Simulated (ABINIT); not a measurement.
AlP (F-43m), treated twice.

The database entry behind the starting cell differs from later determinations by our own check (0.1 to 0.3 % short, probably kX units), so it need not match the best structure at ambient conditions.

The structure is cubic, space group F-43m (No. 216). The conventional cell has a = 5.451 Å, b = 5.451 Å, c = 5.451 Å, α = 90.00°, β = 90.00°, γ = 90.00°. Nearest to Al lie 4 P at 2.36 Å. Nearest to P lie 4 Al at 2.36 Å. Farther neighbours are not listed.

```cif
data_structure
_symmetry_space_group_name_H-M 'P 1'
_symmetry_Int_Tables_number 1
_cell_length_a 3.8544
_cell_length_b 3.8544
_cell_length_c 3.8544
_cell_angle_alpha 60.000
_cell_angle_beta 60.000
_cell_angle_gamma 60.000
_cell_volume 40.49
loop_
_atom_site_label
_atom_site_type_symbol
_atom_site_fract_x
_atom_site_fract_y
_atom_site_fract_z
_atom_site_occupancy
Al1 Al 0.00000 0.00000 0.00000 1
P2 P 0.25000 0.25000 0.25000 1
```

The cell and positions come from the Crystallography Open Database and are kept as given unless a step says otherwise.

The first (ABINIT, G0W0 on PBE, norm-conserving files, 4×4×4 mesh, 110 bands, screening to 130.6 eV, Godby-Needs plasmon pole) moved the gap on the mesh from 1.56 eV to 2.31 eV.

Q: What gap does the second give (ABINIT, evGW0 on PBE, norm-conserving files, 4×4×4 mesh, 110 bands, screening to 130.6 eV, Godby-Needs plasmon pole, carried to self-consistency)?

2.43 eV, that is +0.13 eV from the first. Updating the levels in G widens the gap a little.

The 4×4×4 mesh is coarse for this cell, which bears on the long-range parts of exchange and screening.

Measured cost of this study's runs, whether or not they are used above (ABINIT, PBE, AlP, 2 atoms, cutoff 18 Ha), all on 4 MPI ranks of Arm Neoverse V2, shared host:

| run | k-mesh | bands | screening cutoff | frequencies | runs | wall time |
| --- | --- | --- | --- | --- | --- | --- |
| SCF | 6×6×6 | – | – | – | 1 | 2.8 s |
| states at fixed density | 4×4×4 | 120 | – | – | 1 | 7.8 s |
| screening | 4×4×4 | 110 | 4.8 Ha | plasmon pole | 1 | 6.3 s |
| G0W0 self-energy | 4×4×4 | 110 | 4.8 Ha | plasmon pole | 1 | 4.4 s |
| evGW0 self-energy, one cycle | 4×4×4 | 110 | 4.8 Ha | plasmon pole | 4 | 31 to 32 s each |

Each time is that of one step. Some steps read the files of earlier runs, which need not all be listed here.

[Paths, hosts, dates, memory and timing lines, banners, echoed tables and standing remarks are left out of the program output.]

[Logs are printed without paths, hosts, clocks, repeated set-up lines and the standing remarks that a program may print on its own settings, such as how far it seeks lower states.]

[Runs of the session that timed out or met a known fault of the program may be left out.]

[Hosts, paths, dates, database ids (printed as entryN), source tags and the programs' standing remarks are cut or masked in the printed files.]

[G0W0 gaps are taken among the corrected bands and points alone; a level outside them can change the order at an edge.]

[Where the unnamed code stands beside ABINIT at settings called matched, ABINIT's density can come from a denser mesh and the files from another edition; pairs whose starting gaps differed by over 0.03 eV were left out, so agreement reads better than it is.]
